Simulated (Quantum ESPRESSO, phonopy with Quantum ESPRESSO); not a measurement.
# Al (Fm-3m): phonons against volume, part 4 of 7

Which modes of Al drive its thermal expansion?

Measurements to reproduce:
- volume expansion coefficient 69 1e-6/K and heat capacity C_P per formula unit 24.2 J/mol/K near room temperature (given in “High-Throughput Prediction of Finite-Temperature Properties using the Quasi-Harmonic Approximation”, 2016, arXiv:1603.06924)

Quantum ESPRESSO 7.5; DFT PBEsol, scalar-relativistic, plane waves, GBRV ultrasoft pseudopotentials.

So far. Step 3 (Relaxation): After the last step pw.x solved the final cell once more on a basis chosen for it, which moves the energy without moving the atoms. Step 4 (Ground state at this cell): On a basis chosen for the relaxed cell the pressure is 0.001 GPa, small enough for phonons.

### Step 5. A displaced supercell

One atom (for the harmonic constants) or a pair of atoms (for the cubic ones) is moved by a few hundredths of an ångström; the forces on all atoms give a column of force constants. The threshold is tight because the forces are small.

System of this step: Al. It takes space group Imm2 (No. 44, orthorhombic). The conventional cell has a = 8.514 Å, b = 12.040 Å, c = 8.514 Å, α = 90.00°, β = 90.00°, γ = 90.00°. Nearest to Al lie 12 Al at 2.82 to 2.86 Å. Al has 12 Al at 2.82 to 2.84 Å nearest. Nearest to Al lie 12 Al at 2.84 to 2.86 Å. Al has 12 Al at 2.83 to 2.84 Å nearest. Al has 12 Al at 2.84 Å nearest. Al has 12 Al at 2.84 to 2.85 Å nearest.

disp-00001.in reads:

```
&CONTROL
  calculation = 'scf'
  prefix      = 'x'
  outdir      = './tmp'
  pseudo_dir  = './pseudo'
  tprnfor     = .true.
  disk_io     = 'none'
/
&SYSTEM
  ibrav       = 0
  nat         = 27
  ntyp        = 1
  ecutwfc     = 40.0
  ecutrho     = 240.0
  occupations = 'smearing'
  smearing    = 'mv'
  degauss     = 0.02
/
&ELECTRONS
  conv_thr         = 1.0d-11
  mixing_beta      = 0.7
  electron_maxstep = 100
/
ATOMIC_SPECIES
 Al     26.9815  Al.upf
CELL_PARAMETERS angstrom
     0.000000000    6.020039121    6.020039121
     6.020039121    0.000000000    6.020039121
     6.020039121    6.020039121    0.000000000
ATOMIC_POSITIONS crystal
 Al     0.002349177   0.000000000   0.000000000
 Al     0.333333333   0.000000000   0.000000000
 Al     0.666666667   0.000000000   0.000000000
 Al     0.000000000   0.333333333   0.000000000
 Al     0.333333333   0.333333333   0.000000000
 Al     0.666666667   0.333333333   0.000000000
 Al     0.000000000   0.666666667   0.000000000
 Al     0.333333333   0.666666667   0.000000000
 Al     0.666666667   0.666666667   0.000000000
 Al     0.000000000   0.000000000   0.333333333
 Al     0.333333333   0.000000000   0.333333333
 Al     0.666666667   0.000000000   0.333333333
 Al     0.000000000   0.333333333   0.333333333
 Al     0.333333333   0.333333333   0.333333333
 Al     0.666666667   0.333333333   0.333333333
 Al     0.000000000   0.666666667   0.333333333
 Al     0.333333333   0.666666667   0.333333333
 Al     0.666666667   0.666666667   0.333333333
 Al     0.000000000   0.000000000   0.666666667
 Al     0.333333333   0.000000000   0.666666667
 Al     0.666666667   0.000000000   0.666666667
 Al     0.000000000   0.333333333   0.666666667
 Al     0.333333333   0.333333333   0.666666667
 Al     0.666666667   0.333333333   0.666666667
 Al     0.000000000   0.666666667   0.666666667
 Al     0.333333333   0.666666667   0.666666667
 Al     0.666666667   0.666666667   0.666666667
K_POINTS automatic
 5 5 5 0 0 0
```

Started as:

```sh
> OMP_NUM_THREADS=1 mpirun -n 8 pw.x -nk 8 -in disp-00001.in > disp-00001.out
```

Output:

```text
[banner, memory and clock lines left out]
Program PWSCF v.7.5

     Message from routine setup:
     using ibrav=0 with symmetry is DISCOURAGED, use correct ibrav instead

     G-vector sticks info

     bravais-lattice index     =            0
     lattice parameter (alat)  =      16.0884  a.u.
     unit-cell volume          =    2944.5880 (a.u.)^3
     number of atoms/cell      =           27
     number of atomic types    =            1
     number of electrons       =        81.00
     number of Kohn-Sham states=           49
     kinetic-energy cutoff     =      40.0000  Ry
     charge density cutoff     =     240.0000  Ry
     scf convergence threshold =      1.0E-11
     mixing beta               =       0.7000
     number of iterations used =            8  plain     mixing
     Exchange-correlation= SLA  PW   PSX  PSC
                           (   1   4  10   8   0   0   0)

     celldm(1)=  16.088412  celldm(2)=   0.000000  celldm(3)=   0.000000
     celldm(4)=   0.000000  celldm(5)=   0.000000  celldm(6)=   0.000000

     crystal axes: (cart. coord. in units of alat)
               a(1) = (   0.000000   0.707107   0.707107 )
               a(2) = (   0.707107   0.000000   0.707107 )
               a(3) = (   0.707107   0.707107   0.000000 )

     reciprocal axes: (cart. coord. in units 2 pi/alat)
               b(1) = ( -0.707107  0.707107  0.707107 )
               b(2) = (  0.707107 -0.707107  0.707107 )
               b(3) = (  0.707107  0.707107 -0.707107 )

     PseudoPot. # 1 for Al read from file:
     ./pseudo/Al.upf
     Pseudo is Ultrasoft + core correction, Zval =  3.0
     Using radial grid of  893 points,  3 beta functions with:
                l(1) =   0
                l(2) =   1
                l(3) =   2
     Q(r) pseudized with  8 coefficients,  rinner =    0.900   0.900   0.900
                                                       0.900   0.900

     atomic species   valence    mass     pseudopotential
     Al                3.00    26.98150     Al( 1.00)

      4 Sym. Ops. (no inversion) found

   Cartesian axes

     site n.     atom                  positions (alat units)
         1        Al     tau(   1) = (   0.0000000   0.0016611   0.0016611  )
         2        Al     tau(   2) = (   0.0000000   0.2357023   0.2357023  )
         3        Al     tau(   3) = (   0.0000000   0.4714045   0.4714045  )
         4        Al     tau(   4) = (   0.2357023   0.0000000   0.2357023  )
         5        Al     tau(   5) = (   0.2357023   0.2357023   0.4714045  )
         6        Al     tau(   6) = (   0.2357023   0.4714045   0.7071068  )
         7        Al     tau(   7) = (   0.4714045   0.0000000   0.4714045  )
         8        Al     tau(   8) = (   0.4714045   0.2357023   0.7071068  )
         9        Al     tau(   9) = (   0.4714045   0.4714045   0.9428090  )
        10        Al     tau(  10) = (   0.2357023   0.2357023   0.0000000  )
        11        Al     tau(  11) = (   0.2357023   0.4714045   0.2357023  )
        12        Al     tau(  12) = (   0.2357023   0.7071068   0.4714045  )
        13        Al     tau(  13) = (   0.4714045   0.2357023   0.2357023  )
        14        Al     tau(  14) = (   0.4714045   0.4714045   0.4714045  )
        15        Al     tau(  15) = (   0.4714045   0.7071068   0.7071068  )
        16        Al     tau(  16) = (   0.7071068   0.2357023   0.4714045  )
[...]
20        Al     tau(  20) = (   0.4714045   0.7071068   0.2357023  )
        21        Al     tau(  21) = (   0.4714045   0.9428090   0.4714045  )
        22        Al     tau(  22) = (   0.7071068   0.4714045   0.2357023  )
        23        Al     tau(  23) = (   0.7071068   0.7071068   0.4714045  )
        24        Al     tau(  24) = (   0.7071068   0.9428090   0.7071068  )
        25        Al     tau(  25) = (   0.9428090   0.4714045   0.4714045  )
        26        Al     tau(  26) = (   0.9428090   0.7071068   0.7071068  )
        27        Al     tau(  27) = (   0.9428090   0.9428090   0.9428090  )

     number of k points=    27  Marzari-Vanderbilt smearing, width (Ry)=  0.0200
                       cart. coord. in units 2pi/alat
        k(    1) = (   0.0000000   0.0000000   0.0000000), wk =   0.0160000
        k(    2) = (   0.1414214   0.1414214  -0.1414214), wk =   0.0640000
        k(    3) = (   0.2828427   0.2828427  -0.2828427), wk =   0.0640000
        k(    4) = (   0.2828427  -0.0000000   0.0000000), wk =   0.0320000
        k(    5) = (   0.4242641   0.1414214  -0.1414214), wk =   0.0640000
        k(    6) = (  -0.1414214  -0.4242641   0.4242641), wk =   0.0640000
        k(    7) = (   0.0000000  -0.2828427   0.2828427), wk =   0.0320000
        k(    8) = (   0.5656854  -0.0000000   0.0000000), wk =   0.0320000
        k(    9) = (   0.0000000  -0.5656854   0.5656854), wk =   0.0320000
        k(   10) = (  -0.1414214  -0.4242641   0.7071068), wk =   0.1280000
        k(   11) = (   0.1414214   0.1414214   0.1414214), wk =   0.0640000
        k(   12) = (   0.2828427   0.2828427   0.2828427), wk =   0.0640000
        k(   13) = (  -0.0000000   0.2828427   0.0000000), wk =   0.0640000
        k(   14) = (   0.1414214   0.4242641   0.1414214), wk =   0.1280000
        k(   15) = (  -0.1414214  -0.4242641   0.1414214), wk =   0.1280000
        k(   16) = (  -0.4242641  -0.1414214  -0.1414214), wk =   0.0640000
[...]
k(   20) = (  -0.2828427   0.0000000  -0.2828427), wk =   0.1280000
        k(   21) = (  -0.0000000   0.2828427   0.2828427), wk =   0.0320000
        k(   22) = (  -0.0000000   0.5656854   0.0000000), wk =   0.0640000
        k(   23) = (  -0.5656854   0.0000000  -0.5656854), wk =   0.1280000
        k(   24) = (   0.0000000   0.5656854   0.5656854), wk =   0.0320000
        k(   25) = (  -0.4242641  -0.1414214  -0.7071068), wk =   0.1280000
        k(   26) = (   0.7071068   0.4242641  -0.1414214), wk =   0.0640000
        k(   27) = (  -0.7071068   0.4242641   0.1414214), wk =   0.0640000

     Dense  grid:   184925 G-vectors     FFT dimensions: (  80,  80,  80)

     Smooth grid:   100493 G-vectors     FFT dimensions: (  72,  72,  72)

     Initial potential from superposition of free atoms

     starting charge      80.9365, renormalised to      81.0000
     Starting wfcs are  108 randomized atomic wfcs

     per-process dynamical memory:   177.6 Mb

     Self-consistent Calculation

     iteration #  1     ecut=    40.00 Ry     beta= 0.70
     Davidson diagonalization with overlap
     ethr =  1.00E-02,  avg # of iterations =  3.0

[...]
ethr =  5.17E-11,  avg # of iterations =  2.8

     total energy              =    -179.93930803 Ry
     estimated scf accuracy    <       0.00000001 Ry

     iteration # 10     ecut=    40.00 Ry     beta= 0.70
     Davidson diagonalization with overlap
     ethr =  1.52E-11,  avg # of iterations =  3.9

     total energy              =    -179.93930803 Ry
     estimated scf accuracy    <          1.2E-09 Ry

     iteration # 11     ecut=    40.00 Ry     beta= 0.70
     Davidson diagonalization with overlap
     c_bands:  2 eigenvalues not converged
     ethr =  1.52E-12,  avg # of iterations =  3.9

     total energy              =    -179.93930803 Ry
     estimated scf accuracy    <          9.8E-10 Ry

     iteration # 12     ecut=    40.00 Ry     beta= 0.70
     Davidson diagonalization with overlap
     c_bands:  3 eigenvalues not converged
     ethr =  1.21E-12,  avg # of iterations =  2.8

     End of self-consistent calculation

          k = 0.0000 0.0000 0.0000 ( 12627 PWs)   bands (ev):

    -3.2477  -0.2242  -0.2147  -0.2124  -0.2124  -0.2124  -0.2123  -0.2100
    -0.2008   0.7747   0.7804   0.7825   0.7825   0.7847   0.7905   4.6898
     4.6931   4.6944   4.6980   4.6983   4.6995   4.6995   4.7007   4.7010
     4.7045   4.7058   4.7092   6.9408   6.9412   6.9510   6.9514   6.9515
     6.9516   6.9517   6.9518   6.9519   6.9524   6.9621   6.9624   8.4690
     8.4715   8.4768   8.4777   8.4778   8.4787   8.4787   8.4795   8.4796
     8.4803

          k = 0.1414 0.1414-0.1414 ( 12555 PWs)   bands (ev):

    -3.1251  -1.2984  -0.4981  -0.4933  -0.4886   0.1013   0.1061   0.1109
     0.3030   0.3077   0.3125   1.1042   1.6863   1.6911   1.6959   3.2633
     3.2682   3.2731   4.8040   4.8047   4.8089   4.8102   4.8144   4.8151
     5.6377   5.6425   5.6473   6.3628   6.3681   6.3732   6.3916   6.4410
     6.4414   6.4456   6.4468   6.4508   6.4518   7.2010   7.2027   7.2044
     7.9136   7.9149   7.9162   8.4541   8.4552   8.4563   9.2005   9.2032
     9.2072

          k = 0.2828 0.2828-0.2828 ( 12623 PWs)   bands (ev):

    -2.7582  -2.1483  -0.5386  -0.5337  -0.5291  -0.3381  -0.3335  -0.3286
     1.0594   1.0642   1.0690   2.0483   2.0531   2.0579   2.6395   2.8192
     2.8240   2.8288   4.1592   4.1641   4.1689   4.4281   5.1147   5.1152
     5.1201   5.1209   5.1257   5.1262   5.7563   5.7571   5.7604   5.7619
[...]
9.8532

          k = 0.2828-0.0000 0.0000 ( 12575 PWs)   bands (ev):

[...]
9.3936

          k = 0.4243 0.1414-0.1414 ( 12572 PWs)   bands (ev):

[...]
9.6882

          k =-0.1414-0.4243 0.4243 ( 12570 PWs)   bands (ev):

[...]
9.6344

          k = 0.0000-0.2828 0.2828 ( 12584 PWs)   bands (ev):

[...]
9.6711

          k = 0.5657-0.0000 0.0000 ( 12575 PWs)   bands (ev):

[...]
10.5640

          k = 0.0000-0.5657 0.5657 ( 12620 PWs)   bands (ev):

[...]
9.6236

          k =-0.1414-0.4243 0.7071 ( 12552 PWs)   bands (ev):

[...]
9.8300

          k = 0.1414 0.1414 0.1414 ( 12555 PWs)   bands (ev):

[...]
9.2051

          k = 0.2828 0.2828 0.2828 ( 12623 PWs)   bands (ev):

[...]
9.8517

          k =-0.0000 0.2828 0.0000 ( 12575 PWs)   bands (ev):

[...]
9.3937

          k = 0.1414 0.4243 0.1414 ( 12572 PWs)   bands (ev):

[...]
9.6882

          k =-0.1414-0.4243 0.1414 ( 12572 PWs)   bands (ev):

[...]
9.6882

          k =-0.4243-0.1414-0.1414 ( 12572 PWs)   bands (ev):

[...]
9.6882

          k =-0.4243-0.1414-0.4243 ( 12570 PWs)   bands (ev):

[...]
k = 0.4243 0.1414-0.4243 ( 12570 PWs)   bands (ev):

[...]
k = 0.1414 0.4243 0.4243 ( 12570 PWs)   bands (ev):

[...]
k =-0.2828 0.0000-0.2828 ( 12584 PWs)   bands (ev):

[...]
9.6711

          k =-0.0000 0.2828 0.2828 ( 12584 PWs)   bands (ev):

[...]
9.6721

          k =-0.0000 0.5657 0.0000 ( 12575 PWs)   bands (ev):

[...]
10.5661

          k =-0.5657 0.0000-0.5657 ( 12620 PWs)   bands (ev):

[...]
9.6238

          k = 0.0000 0.5657 0.5657 ( 12620 PWs)   bands (ev):

[...]
9.6639

          k =-0.4243-0.1414-0.7071 ( 12552 PWs)   bands (ev):

[...]
9.8300

          k = 0.7071 0.4243-0.1414 ( 12552 PWs)   bands (ev):

[...]
6.9517   7.0181   7.0181   7.3114   7.5632   7.5632   7.7841   7.7841
     8.3563   8.3804   8.3806   8.4594   9.0713   9.0714   9.3404   9.3404
     9.8300

          k =-0.7071 0.4243 0.1414 ( 12552 PWs)   bands (ev):

    -2.4327  -1.8241  -1.8240  -1.6218  -0.2128  -0.2127  -0.0129   0.7855
     1.3805   1.3805   1.5765   1.5765   2.3658   2.3658   2.9493   2.9497
     2.9521   2.9526   3.1372   3.8994   3.8994   3.9164   4.4736   4.4736
     4.5643   4.5644   4.5912   4.7365   4.7366   5.4426   6.8461   6.8607
     6.9515   7.0181   7.0183   7.3114   7.5632   7.5632   7.7841   7.7841
     8.3564   8.3802   8.3806   8.4595   9.0714   9.0714   9.3404   9.3404
     9.8300

     the Fermi energy is     8.1598 ev

!    total energy              =    -179.93930803 Ry
     estimated scf accuracy    <          7.0E-12 Ry
     smearing contrib. (-TS)   =      -0.00083059 Ry
     internal energy E=F+TS    =    -179.93847744 Ry

     The total energy is F=E-TS. E is the sum of the following terms:
     one-electron contribution =      81.84995342 Ry
     hartree contribution      =       0.22539655 Ry
     xc contribution           =    -115.11300682 Ry
     ewald contribution        =    -146.90082058 Ry

     convergence has been achieved in  12 iterations

     Forces acting on atoms (cartesian axes, Ry/au):

     atom    1 type  1   force =    -0.00000000   -0.00274150   -0.00274150
     atom    2 type  1   force =     0.00000000    0.00079833    0.00079833
     atom    3 type  1   force =    -0.00000000    0.00072715    0.00072715
     atom    4 type  1   force =     0.00040773   -0.00007507    0.00037013
     atom    5 type  1   force =    -0.00000002   -0.00001400   -0.00001269
     atom    6 type  1   force =    -0.00038788    0.00035801   -0.00007251
     atom    7 type  1   force =     0.00038788   -0.00007251    0.00035801
     atom    8 type  1   force =    -0.00040773    0.00037013   -0.00007507
     atom    9 type  1   force =     0.00000002   -0.00001269   -0.00001400
     atom   10 type  1   force =     0.00040773    0.00037013   -0.00007507
     atom   11 type  1   force =    -0.00000002   -0.00001269   -0.00001400
     atom   12 type  1   force =    -0.00038788   -0.00007251    0.00035801
     atom   13 type  1   force =    -0.00000186   -0.00001199   -0.00001199
     atom   14 type  1   force =     0.00000128   -0.00001151   -0.00001151
     atom   15 type  1   force =     0.00000215    0.00000792    0.00000792
     atom   16 type  1   force =    -0.00000000   -0.00003494   -0.00003249
[...]
atom   20 type  1   force =    -0.00040773   -0.00007507    0.00037013
     atom   21 type  1   force =     0.00000002   -0.00001400   -0.00001269
     atom   22 type  1   force =    -0.00000000   -0.00003249   -0.00003494
     atom   23 type  1   force =     0.00000000    0.00000740    0.00009931
     atom   24 type  1   force =     0.00000000    0.00009165    0.00000849
     atom   25 type  1   force =    -0.00000128   -0.00001151   -0.00001151
     atom   26 type  1   force =    -0.00000215    0.00000792    0.00000792
     atom   27 type  1   force =     0.00000186   -0.00001199   -0.00001199

     Total force =     0.004447     Total SCF correction =     0.000003
     Message from routine punch:
     Nothing written, as per user request (disk_io='none')
```

Run time: 4.1 min. Hardware: 8 MPI ranks of Arm Neoverse N1, shared host.

Force (size) by element, in eV/Å:

```csv
element,atoms,mean,spread (r.m.s.),least,largest
Al,27,0.0105,0.0193,0.0003,0.0997
```

The atoms with the largest values:

```csv
atom,"x, y, z (Å)",force (eV/Å)
Al1,"0.00, 0.01, 0.01","0.0000, -0.0705, -0.0705"
Al2,"0.00, 2.01, 2.01","0.0000, 0.0205, 0.0205"
Al3,"0.00, 4.01, 4.01","0.0000, 0.0187, 0.0187"
Al4,"2.01, 0.00, 2.01","0.0105, -0.0019, 0.0095"
Al8,"4.01, 2.01, 6.02","-0.0105, 0.0095, -0.0019"
Al10,"2.01, 2.01, 0.00","0.0105, 0.0095, -0.0019"
Al20,"4.01, 6.02, 2.01","-0.0105, -0.0019, 0.0095"
Al7,"4.01, 0.00, 4.01","0.0100, -0.0019, 0.0092"
```

### Step 6. Phonons, V/V0 1

This step: DFT PBEsol, scalar-relativistic, plane waves, GBRV ultrasoft pseudopotentials (phonopy with Quantum ESPRESSO 4.10.0 / 7.5).

The job ended after 4.1 min (8 threads; 33 min of CPU time).

Numbers from this step:

* highest frequency: 335.5 cm⁻¹
* Debye temperature from the second moment: 416 K
* lowest frequency on the path: 0 cm⁻¹
* zero-point energy: 0.03987 eV/cell
* Γ frequencies: 0, 0, 0 cm⁻¹ (negative: imaginary)

Phonopy, no LO-TO term. Phonon branches along the path, in cm⁻¹:

```csv
point,branch 1,branch 2,branch 3
Γ,0,0,0
halfway,139,139,241
X,200,200,323
halfway,199,220,316
U,193,258,296
jump to K,193,258,296
halfway,124,165,255
Γ,0,0,0
halfway,108,108,235
L,159,159,336
halfway,181,223,312
W,220,272,272
halfway,210,225,310
X,200,200,323
```

The phonon branches as a text plot (rows in cm⁻¹):

```
    329 |            *                          ******          *
    315 |          ** ***                      *      *      ***
    301 |         *      **                            *
    287 |                  *****                        *  **
    273 |       **         *                 **          **
    259 |                 *     *                       *  *
    245 |     **         *  **                         *    *
    231 |               *                   *                *
    217 |              *                              *  ******
    203 |          ******     ** **                  *  *     ***
    189 |    *    *      ***               *           *
    175 |                   **                      ***
    161 |       **              *               *****
    147 |                     **   **          *
    133 |  ** **                         **  **
    119 |                       ***
    105 |    *                              *
     91 |                        **
     77 |  **                      ***     *
     63 | *                        **   ***
     49 |
     35 | *                          *  *
     21 |
      7 |*                            **
         Γ           X  U|K            Γ         L        W     X
```

Harmonic. Thermo, by row:

```csv
T (K),F_vib (meV/atom),S (J/mol-atom/K),C_V (J/mol-atom/K)
0,39.87,0,0
50,39.73,1.158,3.467
100,37.88,6.388,12.31
150,32.98,12.5,17.61
200,25.05,17.98,20.33
250,14.48,22.69,21.82
300,1.64,26.76,22.71
350,-13.16,30.3,23.27
400,-29.7,33.44,23.64
450,-47.76,36.24,23.91
500,-67.2,38.77,24.1
550,-87.9,41.07,24.24
600,-109.7,43.18,24.35
650,-132.6,45.14,24.44
700,-156.5,46.95,24.5
750,-181.3,48.64,24.56
800,-206.9,50.23,24.61
850,-233.3,51.72,24.64
900,-260.5,53.13,24.68
950,-288.4,54.47,24.7
1000,-316.9,55.73,24.73
```

Phonopy on the run's constants, 21x21x21 mesh, Gaussian sigma 2.6 cm⁻¹. The modes, Al by wavenumber; read off at these points:

```csv
wavenumber (cm⁻¹),"modes, Al (1/cm⁻¹/cell)"
-10.0,0
0.0,4.7e-5
10.0,0
20.0,2.0e-4
30.0,2.8e-4
40.0,4.7e-4
50.0,7.2e-4
60.0,0.00113
70.0,0.00172
80.0,0.00190
90.0,0.00286
100.0,0.00429
110.0,0.00401
120.0,0.00626
130.0,0.00621
140.0,0.00826
150.0,0.0118
160.0,0.0178
170.0,0.0203
180.0,0.0194
187.2,0.0244
190.0,0.0221
200.0,0.0220
210.0,0.0129
220.0,0.0118
230.0,0.00810
237.6,0.0112
240.0,0.0102
250.0,0.00877
260.0,0.00770
270.0,0.00589
280.0,0.00810
290.0,0.0179
297.3,0.0251
300.0,0.0246
310.0,0.0158
320.0,0.00804
330.0,0.00310
340.0,7.2e-5
350.0,0
```

No mode is imaginary beyond numerical noise along the path.

The time given is that of the one pw.x run on a displaced cell behind this step.

(Part 4 of 7 ends here.)

[Logs are printed without paths, hosts, clocks, repeated set-up lines and the standing remarks that a program may print on its own settings, such as how far it seeks lower states.]

[Hosts, paths, dates, database ids (printed as entryN), source tags and the programs' standing remarks are cut or masked in the printed files.]

[A step with changed settings may run another functional than the one named; its input shows which.]

[Of the runs on displaced cells, only some may be shown.]
